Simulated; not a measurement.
# The antisite Be_H (site 2) in BeH2 (Ibam) at charge −2

Wanted: the geometry of Be_H (site 2) at charge −2 in BeH2 (Ibam), and the states that it brings. We take a cell of 72 host atoms with 1 H taken out and 1 Be put in.

Main program and level: unnamed code; plane-wave PAW DFT, PBEsol; relaxation and single points of a defect supercell at fixed charge in a uniform background.

## 1. Set-up

The cell holds 72 atoms: 25 Be and 47 H. Cell: a = 11.555 Å, b = 8.530 Å, c = 9.625 Å, α = 78.8°, β = 46.4°, γ = 54.8°. It derives from BeH2 (space group Ibam). Nearest the centre at fractional (0.539, 0.461, 0.280): Be55 at 0.00 Å, Be23 at 1.44 Å, Be14 at 1.44 Å, H70 at 2.33 Å, H66 at 2.33 Å, H43 at 2.34 Å, H41 at 2.34 Å, H35 at 2.38 Å. The cell carries charge −2.

The host's dielectric constants go in as inputs: (3.63, 3.74, 3.59) for the electrons alone, (4.37, 5.16, 5.26) with the ions, from a response run on this crystal (DFPT, PBEsol) at that run's own cell.

The cell's shortest repeat is 8.0 Å.

Spin is on, and the cell's moment is fixed at 1 μB.

## 2. Geometry, PBEsol

Each atom starts 0.05 Å or so off its site in a random direction: a symmetric start keeps its symmetry, and would miss off-centre moves and Jahn–Teller distortions. Forces are taken at one point at (¼, ¼, ¼). The cell holds 2 electrons more than the neutral one, with a uniform background that keeps it neutral on the whole. The electron count is odd, so at least one spin is unpaired; this run locks the moment at 1 μB.

File qm2_M1.relax/input.yaml:

```yaml
crystal:
  lattice:
    - [0.0, 8.75735955, 7.53777216]
    - [3.99332615, 0.0, 7.53777216]
    - [3.99332615, 8.75735955, 0.0]
  atoms:
    - { symbol: Be, position: [0.125, 0.625, 0.375] }
    - { symbol: Be, position: [0.375, 0.875, 0.625] }
    - { symbol: Be, position: [0.625, 0.125, 0.875] }
    - { symbol: Be, position: [0.875, 0.375, 0.125] }
    - { symbol: Be, position: [0.125, 0.625, 0.875] }
    - { symbol: Be, position: [0.375, 0.875, 0.125] }
    - { symbol: Be, position: [0.625, 0.125, 0.375] }
    - { symbol: Be, position: [0.875, 0.375, 0.625] }
    - { symbol: Be, position: [0.02468412, 0.47531588, 0.64340939] }
    - { symbol: Be, position: [0.27468412, 0.72531588, 0.89340939] }
    - { symbol: Be, position: [0.52468412, 0.97531588, 0.14340939] }
    - { symbol: Be, position: [0.77468412, 0.22531588, 0.39340939] }
    - { symbol: Be, position: [0.14340939, 0.35659061, 0.02468412] }
    - { symbol: Be, position: [0.39340939, 0.60659061, 0.27468412] }
    - { symbol: Be, position: [0.64340939, 0.85659061, 0.52468412] }
    - { symbol: Be, position: [0.89340939, 0.10659061, 0.77468412] }
    - { symbol: Be, position: [0.10659061, 0.89340939, 0.22531588] }
    - { symbol: Be, position: [0.35659061, 0.14340939, 0.47531588] }
    - { symbol: Be, position: [0.60659061, 0.39340939, 0.72531588] }
    - { symbol: Be, position: [0.85659061, 0.64340939, 0.97531588] }
    - { symbol: Be, position: [0.22531588, 0.77468412, 0.60659061] }
    - { symbol: Be, position: [0.47531588, 0.02468412, 0.85659061] }
    - { symbol: Be, position: [0.72531588, 0.27468412, 0.10659061] }
    - { symbol: Be, position: [0.97531588, 0.52468412, 0.35659061] }
    - { symbol: H, position: [0.16190418, 0.99209117, 0.24854513] }
    - { symbol: H, position: [0.41190418, 0.24209117, 0.49854513] }
    - { symbol: H, position: [0.66190418, 0.49209117, 0.74854513] }
    - { symbol: H, position: [0.91190418, 0.74209117, 0.99854513] }
    - { symbol: H, position: [0.00790883, 0.83809582, 0.40254049] }
    - { symbol: H, position: [0.25790883, 0.08809582, 0.65254049] }
    - { symbol: H, position: [0.50790883, 0.33809582, 0.90254049] }
    - { symbol: H, position: [0.75790883, 0.58809582, 0.15254049] }
    - { symbol: H, position: [0.24854513, 0.59745951, 0.66190418] }
    - { symbol: H, position: [0.49854513, 0.84745951, 0.91190418] }
    - { symbol: H, position: [0.74854513, 0.09745951, 0.16190418] }
    - { symbol: H, position: [0.99854513, 0.34745951, 0.41190418] }
    - { symbol: H, position: [0.09745951, 0.74854513, 0.99209117] }
    - { symbol: H, position: [0.34745951, 0.99854513, 0.24209117] }
    - { symbol: H, position: [0.59745951, 0.24854513, 0.49209117] }
    - { symbol: H, position: [0.84745951, 0.49854513, 0.74209117] }
    - { symbol: H, position: [0.21958051, 0.78041949, 0.46069034] }
    - { symbol: H, position: [0.46958051, 0.03041949, 0.71069034] }
    - { symbol: H, position: [0.71958051, 0.28041949, 0.96069034] }
    - { symbol: H, position: [0.96958051, 0.53041949, 0.21069034] }
    - { symbol: H, position: [0.21069034, 0.28930966, 0.46958051] }
    - { symbol: H, position: [0.46069034, 0.53930966, 0.71958051] }
    - { symbol: H, position: [0.71069034, 0.78930966, 0.96958051] }
    - { symbol: H, position: [0.96069034, 0.03930966, 0.21958051] }
    - { symbol: H, position: [0.03041949, 0.46958051, 0.78930966] }
    - { symbol: H, position: [0.28041949, 0.71958051, 0.03930966] }
    - { symbol: H, position: [0.53041949, 0.96958051, 0.28930966] }
    - { symbol: H, position: [0.78041949, 0.21958051, 0.53930966] }
    - { symbol: H, position: [0.03930966, 0.96069034, 0.78041949] }
    - { symbol: H, position: [0.28930966, 0.21069034, 0.03041949] }
    - { symbol: H, position: [0.53930966, 0.46069034, 0.28041949] }
    - { symbol: H, position: [0.78930966, 0.71069034, 0.53041949] }
    - { symbol: H, position: [0.15254049, 0.50145487, 0.25790883] }
    - { symbol: H, position: [0.40254049, 0.75145487, 0.50790883] }
    - { symbol: H, position: [0.65254049, 0.00145487, 0.75790883] }
    - { symbol: H, position: [0.90254049, 0.25145487, 0.00790883] }
    - { symbol: H, position: [0.00145487, 0.65254049, 0.58809582] }
    - { symbol: H, position: [0.25145487, 0.90254049, 0.83809582] }
    - { symbol: H, position: [0.50145487, 0.15254049, 0.08809582] }
    - { symbol: H, position: [0.75145487, 0.40254049, 0.33809582] }
    - { symbol: H, position: [0.24209117, 0.41190418, 0.84745951] }
    - { symbol: H, position: [0.49209117, 0.66190418, 0.09745951] }
    - { symbol: H, position: [0.74209117, 0.91190418, 0.34745951] }
    - { symbol: H, position: [0.99209117, 0.16190418, 0.59745951] }
    - { symbol: H, position: [0.08809582, 0.25790883, 0.00145487] }
    - { symbol: H, position: [0.33809582, 0.50790883, 0.25145487] }
    - { symbol: H, position: [0.58809582, 0.75790883, 0.50145487] }
    - { symbol: H, position: [0.83809582, 0.00790883, 0.75145487] }
  supercell: [1, 1, 1]
  defects: [{ substitution: { at: 54, symbol: Be } }]
total_charge: -2
basis:
  ecutwfc: 420
  xc_grid: 2
hamiltonian:
  xc: pbesol
kpoints:
  mp_grid: { grid: [1, 1, 1], shift: [0.25, 0.25, 0.25] }
magnetization:
  spin_polarized: true
  initial_magnetization: 1
  spin_locking: { lock_magnetization: hard }
scf:
  occupations: { method: fixed }
  max_iter: 80
output:
  forces: true
  charged_corrections: { epsilon: [3.63, 3.74, 3.59], static_epsilon: [4.37, 5.16, 5.26] }
relax:
  f_tol: 0.02
  max_steps: 80
  random_displacement: { amplitude: 0.05, seed: 2912 }
checkpoint:
  write: "../qm2_M1.relax.run"
  compress: false
  write_wavefunctions: true
  write_every: 100000
```

Run with:

```console
> dft run input.yaml --threads 4 --pin off --max-ram 7536MiB --backend cpu --events-out ev --progress --plain --runs-dir out
```

Numbers of over 12 decimals in the logs are rounded to 6 here.

Output:

```text
[... repeated set-up lines and file paths are left out, and long positions are rounded to six places ...]
Engine: dft, aarch64-unknown-linux-gnu
Pseudopotentials: kind: paw
Pseudopotential: Be, paw, valence charge 2, recommended cutoff 420 eV (normal), Be.paw
Pseudopotential: H, paw, valence charge 1, recommended cutoff 420 eV (normal), H.paw
Functional definition: PBEsol
  exchange = pbesol_x
  correlation = pbesol_c
Crystal: 72 atoms, lattice volume = 527.207 Å³
Basis set: ecut = 420 eV, 10305 PW (Γ), exchange–correlation on 160×120×144 points (8 copies of the dense FFT grid, shifted against one another)
Bands: 122, of which v1, the nominal top of the filled ones, is band 50 counted from 1 (49 counted from 0)
Symmetry: 1 space group operations
k-points: 1
Non-local potential: Be, projectors of the file, l = 0: 2, l = 1: 2, l = 2: 1
Non-local potential: H, projectors of the file, l = 0: 2, l = 1: 1
PAW form: soft (Blöchl's): semilocal exchange-correlation on the pseudo side does not see the compensation charge
PAW frozen core: Be, regenerated for the run's functional, and the local potential with it (the file was generated under x = pbe(κ = 0.804, μ = 0.219515), c = pbe(β = 0.066725))
PAW one-centre angular grid: Be, 110 points (default); XC on 64 Gauss nodes
PAW one-centre angular grid: H, 110 points (default); XC on 64 Gauss nodes
Initial density: superposition of atomic densities (chi_scale 0.1, normalization cell, long waves kept (reshape's long-wave potential 0.06 eV rms))
Starting moments: Σ|m| = 1 μB on 72 of 72 sites
Initial wavefunctions: pseudopotential atomic-orbital guess
Functional: x = pbesol(κ = 0.804, μ = 0.123457), c = pbesol(β = 0.046)
SCF iter   1: F=—  HF=-2994.330403 eV  |F-HF|=—  |Δ(HF+E_count)|=         —  Δρ=4.46e-2 (↑4.46e-2 ↓4.42e-2)  dr2=4.96e1  dr2_m=7.11e-2  M=1.000 μB ∫|m|=1.009 μB  β_m=0.30  ethr=3.10e-3  ⟨swp⟩=6.0  Hψ=1028  notcnv=0  defer=132
preconditioner: auto → Resta (q_TF=auto, 2.065 Å⁻¹)  ε∞=2.7  [insulator: Δε(μ)=0.075 eV  Ē_g=12.443 eV  n_scr=78 (ndim 8)  ℏωp=16.1 eV  f_vac=0.000  ε∞_Penn≈2.7]
spin=Collinear: Resta preconditioning applied to the charge; magnetization (m = ρ↑ − ρ↓) channel mixes plain (no charge-response kernel on spin).
SCF iter   2: F=—  HF=-2985.154702 eV  |F-HF|=—  |Δ(HF+E_count)|=    9.18e0  Δρ=3.00e-2 (↑2.96e-2 ↓3.00e-2)  dr2=1.94e1  dr2_m=3.02e-2  M=1.000 μB ∫|m|=1.006 μB  β_m=0.55  ethr=3.10e-3  ⟨swp⟩=4.0  Hψ=385  notcnv=0  defer=131
SCF iter   3: F=—  HF=-2979.167626 eV  |F-HF|=—  |Δ(HF+E_count)|=    5.99e0  Δρ=6.10e-3 (↑6.10e-3 ↓6.07e-3)  dr2=1.54e0  dr2_m=1.10e-2  M=1.000 μB ∫|m|=1.107 μB  β_m=0.62  ethr=3.10e-3  ⟨swp⟩=2.0  Hψ=366  notcnv=0  defer=136
SCF iter   4: F=—  HF=-2979.127784 eV  |F-HF|=—  |Δ(HF+E_count)|=   3.98e-2  Δρ=4.09e-3 (↑4.09e-3 ↓3.66e-3)  dr2=1.18e0  dr2_m=3.99e-3  M=1.000 μB ∫|m|=1.088 μB  β_m=0.55  ethr=1.56e-3  ⟨swp⟩=2.0  Hψ=273  notcnv=0  defer=135
SCF iter   5: F=—  HF=-2978.942126 eV  |F-HF|=—  |Δ(HF+E_count)|=   1.86e-1  Δρ=1.57e-3 (↑1.57e-3 ↓1.19e-3)  dr2=2.57e-2  dr2_m=1.96e-3  M=1.000 μB ∫|m|=1.130 μB  β_m=0.77  ethr=1.20e-3  ⟨swp⟩=2.0  Hψ=263  notcnv=0  defer=139
SCF iter   6: F=—  HF=-2978.963143 eV  |F-HF|=—  |Δ(HF+E_count)|=   2.10e-2  Δρ=4.40e-4 (↑4.05e-4 ↓4.40e-4)  dr2=5.55e-3  dr2_m=4.25e-4  M=1.000 μB ∫|m|=1.163 μB  β_m=0.78  ethr=2.59e-5  ⟨swp⟩=3.5  Hψ=213  notcnv=0  defer=141
SCF iter   7: F=—  HF=-2978.964453 eV  |F-HF|=—  |Δ(HF+E_count)|=   1.31e-3  Δρ=3.18e-4 (↑3.18e-4 ↓2.87e-4)  dr2=8.44e-4  dr2_m=3.66e-4  M=1.000 μB ∫|m|=1.192 μB  β_m=0.89  ethr=5.61e-6  ⟨swp⟩=2.0  Hψ=253  notcnv=0  defer=141
SCF iter   8: F=—  HF=-2978.966612 eV  |F-HF|=—  |Δ(HF+E_count)|=   2.16e-3  Δρ=3.63e-4 (↑2.67e-4 ↓3.63e-4)  dr2=2.84e-4  dr2_m=4.63e-4  M=1.000 μB ∫|m|=1.247 μB  β_m=0.94  ethr=8.53e-7  ⟨swp⟩=3.5  Hψ=211  notcnv=0  defer=141
SCF iter   9: F=—  HF=-2978.968669 eV  |F-HF|=—  |Δ(HF+E_count)|=   2.06e-3  Δρ=3.60e-4 (↑3.60e-4 ↓3.33e-4)  dr2=1.89e-4  dr2_m=5.44e-4  M=1.000 μB ∫|m|=1.300 μB  β_m=0.86  ethr=2.86e-7  ⟨swp⟩=4.0  Hψ=221  notcnv=0  defer=141
SCF iter  10: F=-2978.977268 eV  HF=-2978.977834 eV  |F-HF|=5.66e-4  |Δ(HF+E_count)|=   9.17e-3  Δρ=3.09e-4 (↑3.07e-4 ↓3.09e-4)  dr2=1.81e-3  dr2_m=1.86e-4  M=1.000 μB ∫|m|=1.545 μB  β_m=0.99  ethr=1.91e-7  ⟨swp⟩=5.5  Hψ=314  notcnv=0  defer=141  recentre
SCF iter  11: F=-2978.972127 eV  HF=-2978.970984 eV  |F-HF|=1.14e-3  |Δ(HF+E_count)|=   6.85e-3  Δρ=3.47e-4 (↑3.47e-4 ↓3.39e-4)  dr2=2.70e-4  dr2_m=5.45e-4  M=1.000 μB ∫|m|=1.355 μB  β_m=0.15  ethr=1.91e-7  ⟨swp⟩=5.5  Hψ=443  notcnv=0  defer=141
SCF iter  12: F=-2978.974414 eV  HF=-2978.973341 eV  |F-HF|=1.07e-3  |Δ(HF+E_count)|=   2.36e-3  Δρ=3.32e-4 (↑2.84e-4 ↓3.32e-4)  dr2=1.04e-4  dr2_m=4.40e-4  M=1.000 μB ∫|m|=1.414 μB  β_m=0.61  ethr=1.91e-7  ⟨swp⟩=4.0  Hψ=223  notcnv=0  defer=141
SCF iter  13: F=-2978.978396 eV  HF=-2978.978554 eV  |F-HF|=1.58e-4  |Δ(HF+E_count)|=   5.21e-3  Δρ=1.65e-4 (↑1.65e-4 ↓1.33e-4)  dr2=4.83e-4  dr2_m=1.99e-5  M=1.000 μB ∫|m|=1.605 μB  β_m=0.39  ethr=1.05e-7  ⟨swp⟩=5.5  Hψ=317  notcnv=0  defer=141
[...]
relax step  24: F+E_penalty+E_count = -2987.43577852 eV  Δ(F+E_penalty+E_count) = -5.381e-3 eV  max|allowed force component| = 3.886e-2 eV/Å  Δτ_max = 0.0641 Å  (6 SCF iters, dr2 threshold 4.77e-6 eV, accepted)
relax step  25: F+E_penalty+E_count = -2987.43761449 eV  Δ(F+E_penalty+E_count) = -1.836e-3 eV  max|allowed force component| = 3.897e-2 eV/Å  Δτ_max = 0.0415 Å  (6 SCF iters, dr2 threshold 4.78e-7 eV, accepted)
relax step  26: F+E_penalty+E_count = -2987.43826553 eV  Δ(F+E_penalty+E_count) = -6.510e-4 eV  max|allowed force component| = 5.149e-2 eV/Å  Δτ_max = 0.0195 Å  (6 SCF iters, dr2 threshold 4.81e-7 eV, accepted)
relax step  27: F+E_penalty+E_count = -2987.43604827 eV  Δ(F+E_penalty+E_count) = +2.217e-3 eV  max|allowed force component| = 6.257e-2 eV/Å  Δτ_max = 0.0547 Å  (6 SCF iters, dr2 threshold 2.65e-6 eV, rejected (line search))
[...]
relax step  28: F+E_penalty+E_count = -2987.43913758 eV  Δ(F+E_penalty+E_count) = -8.720e-4 eV  max|allowed force component| = 1.506e-2 eV/Å  Δτ_max = 0.0161 Å  (7 SCF iters, accepted)
NSCF: frozen V_eff on 1 k-points
the band table was solved once a step of the walk had ended and its energy, with any forces and stress, was formed, with the checks that follow a solve (1658 applications of the Hamiltonian). They found nothing against the state; [...]
SCF converged after 7 iterations
Stability checked in part: among states of this total moment the steps that led to this state did not find it unstable. No probe was made; neither looks for a lower state of another moment (fixed_total_moment; see scf.lower_state_search)
Magnetization: 1.0000 μB (50.0000 up, 49.0000 down)
Absolute magnetization: 1.0877 μB (∫|ρ↑−ρ↓|, with the PAW one-centre terms)
Spin contamination: 0.0025 ħ² per cell (⟨S²⟩ above its minimum at these occupations)
Per-site moments (μB) at R_I (Å): [(3.494404534645809e-5, 0.583933), (0.027753, 0.591091), (0.000721351, 0.590759), [... 69 left out ...]
Free energy (F): -2987.439138 eV
Harris-Foulkes:  -2987.439138 eV  (|F-HF|=6.09e-11)
Internal energy: -2987.439138 eV  (E = F + TS)
E sigma→0 (E₀):  -2987.439138 eV
Fermi energy:    3.247617 (↑ 3.247617, ↓ 1.901797) eV
--- Per-component energies (eV) ---
  E_band       = -311.266346
  E_kinetic    = 1164.585945
  E_local      = -995.789352  (includes V_loc(G=0)·N_el)
  E_nonlocal   = 189.588807
  E_hartree    = 231.228328
  E_xc         = -910.116550
  E_vxc        = -1066.627944  (∫ρ·V_xc dr)
  E_paw        = -1455.515915  (= ΣΔE_a)
  E_vpaw       = -65.420261  (= ΣTr[D̂ρ^β])
  E_aug_tail   = -0.060202  (compensation charges beyond the density's cutoff)
  E_ewald      = -1211.598482
  E_core_change = 0.238283  (= ΣΔE_core)
  E_smearing   = -0.000000  (= −TS)
  E_closure    = 0.000000  (closes the sum)
  E_deformation_potential = -18.583704  (in the stress; not in F)
  Σ components = -2987.439138   (vs F -2987.439138, Δ=0.00e0)
--- Forces (eV/Å), atoms counted from 1 ---
  atom   1  Be    -0.00059061     0.00078651     0.00048458
  atom   2  Be    -0.00050892     0.00051975    -0.00607350
  [... 11 atoms left out ...]
  atom  14  Be    -0.00298516    -0.00218526    -0.00069715
  [... 8 atoms left out ...]
  atom  23  Be    -0.00411264    -0.00358796    -0.00016110
  [... 11 atoms left out ...]
  atom  35  H     -0.00046905     0.00034032     0.00036765
  [... 5 atoms left out ...]
  atom  41  H      0.00004215    -0.00164065     0.00089557
  [... 1 atom left out ...]
  atom  43  H      0.00455014     0.00259368     0.00032675
  [... 11 atoms left out ...]
  atom  55  Be     0.00669904     0.00498084     0.00703847
  [... 2 atoms left out ...]
  atom  58  H      0.00028136    -0.00523953    -0.00300452
  [... 1 atom left out ...]
  atom  60  H     -0.00122807     0.00112763    -0.00070210
  [... 5 atoms left out ...]
  atom  66  H     -0.00065019    -0.00117008     0.00120204
  [... 3 atoms left out ...]
  atom  70  H     -0.00045425    -0.00015024     0.00020071
  [... 2 atoms left out ...]
  max |Σ_I F_I| component: 6.90e-6 eV/Å
--- Charged-cell corrections in eV (Makov–Payne, q = -2.000 e, ε = [4.370, 5.160, 5.260]) ---
  F (periodic)     = -2987.439138  (uncorrected; the corrections below are reported, never added to it)
  E_corr1          = +2.077756  (monopole, q²α_M/2ε̄L, of the cell on which ε is isotropic)
  F Makov-Payne    = -2985.361381  (F + E_corr1; no measured alignment; for a localised charge, not one spread in a band: unchecked)
  no potential alignment in this run, which stands beside a crystal: run the host's input off dft write-host-input, and read the two finished runs by dft place-levels (neither reads a slab, a wire or a sheet, whose cell leaves a vacuum)
--- Band table (eV) ---
  k-point 0 ↑: bands = ["-7.9480", "-6.8921", "-6.7043", "-6.5308", [... 114 left out ...] "12.5324", "12.6536", "12.7262", "12.8181"]
  k-point 0 ↓: bands = ["-7.9121", "-6.8443", "-6.6715", "-6.4815", [... 114 left out ...] "12.5780", "12.7038", "12.7809", "12.8659"]
--- Relaxed structure (28 steps of the walk, 25 accepted, 0 SCFs on fresh bases) ---
  F+E_penalty+E_count = -2987.43913758 eV   max|allowed force component| = 1.506e-2 eV/Å
  atoms:
    - { symbol: Be, position: [0.136466, 0.619648, 0.372042] }
    - { symbol: Be, position: [0.362111, 0.873411, 0.638630] }
    [... 11 atoms left out ...]
    - { symbol: Be, position: [0.422429, 0.579193, 0.277476] }
    [... 8 atoms left out ...]
    - { symbol: Be, position: [0.748723, 0.258065, 0.097290] }
    [... 11 atoms left out ...]
    - { symbol: H, position: [0.745976, 0.086332, 0.147844] }
    [... 5 atoms left out ...]
    - { symbol: H, position: [0.245710, 0.775774, 0.441964] }
    [... 1 atom left out ...]
    - { symbol: H, position: [0.710222, 0.291972, 0.971487] }
    [... 11 atoms left out ...]
    - { symbol: Be, position: [0.573254, 0.427577, 0.383727] }
    [... 2 atoms left out ...]
    - { symbol: H, position: [0.457124, 0.647389, 0.502821] }
    [... 1 atom left out ...]
    - { symbol: H, position: [0.943520, 0.221563, -0.035143] }
    [... 5 atoms left out ...]
    - { symbol: H, position: [0.512797, 0.643936, 0.099123] }
    [... 3 atoms left out ...]
    - { symbol: H, position: [0.346345, 0.499019, 0.262053] }
    [... 2 atoms left out ...]
```

Wall time 2.9 min (4 threads of Arm Neoverse V1, shared host); peak memory 1.1 GiB.

Relaxation path (22 of 28):

```
step  energy less that of the first step (eV)  largest force component (eV/Å)
   1                                   0.0000                         10.4978
   2                                  -4.2922                          5.3280
   4                                  -7.3189                          0.5479
   5                                  -7.5676                          0.3364
   6                                  -7.7416                          0.2422
   7                                  -7.7759                          1.1802
   9                                  -7.9565                          0.1175
  10                                  -8.0057                          0.1543
  11                                  -8.0642                          0.2882
  13                                  -8.2820                          0.2998
  14                                  -8.3654                          0.2861
  15                                  -8.4102                          0.1229
  16                                  -8.4078                          0.1475
  18                                  -8.4360                          0.0863
  19                                  -8.4144                          0.1600
  20                                  -8.4424                          0.0347
  22                                  -8.4483                          0.0599
  23                                  -8.4519                          0.0691
  24                                  -8.4572                          0.0389
  25                                  -8.4591                          0.0390
  27                                  -8.4575                          0.0626
  28                                  -8.4606                          0.0151
```

Relaxation steps 16, 19, 27 were tried and not accepted.

The atoms that moved most (Å, from the sites as typed, ahead of the random displacement, the mean shift of all atoms taken out):

```
atom      dx      dy      dz  length
 H64  -1.195   0.814   0.538   1.543
Be55   0.286   1.204   0.007   1.237
 H58  -0.431   0.435  -0.373   0.717
 H39   0.424  -0.556  -0.132   0.712
 H69  -0.014  -0.497   0.479   0.691
 H48   0.165   0.077  -0.455   0.490
Be12  -0.146   0.049   0.430   0.457
 H33   0.216  -0.238  -0.252   0.409
```

The largest force component ends at 0.0151 eV/Å, within the tolerance of 0.02 eV/Å. The energy fell by 8.46 eV, counted from the randomly displaced start.

Neighbours of Be55 at the end:

```
atom  distance (Å)
 H39         1.439
 H58         1.563
Be23         2.064
 Be7         2.150
Be12         2.150
Be14         2.259
 Be4         2.265
Be21         2.282
```

(Part 1 of 2 ends here.)

[Logs are printed without paths, hosts, clocks, repeated set-up lines and the standing remarks that a program may print on its own settings, such as how far it seeks lower states.]

[Hosts, paths, dates, database ids (printed as entryN), source tags and the programs' standing remarks are cut or masked in the printed files.]

[A defect's name tells the site on which it was built; relaxed atoms can leave that site.]

[For some hosts the program warned that the k-mesh of the response run may be too coarse for force constants and the static dielectric constant; such warnings are not shown here.]
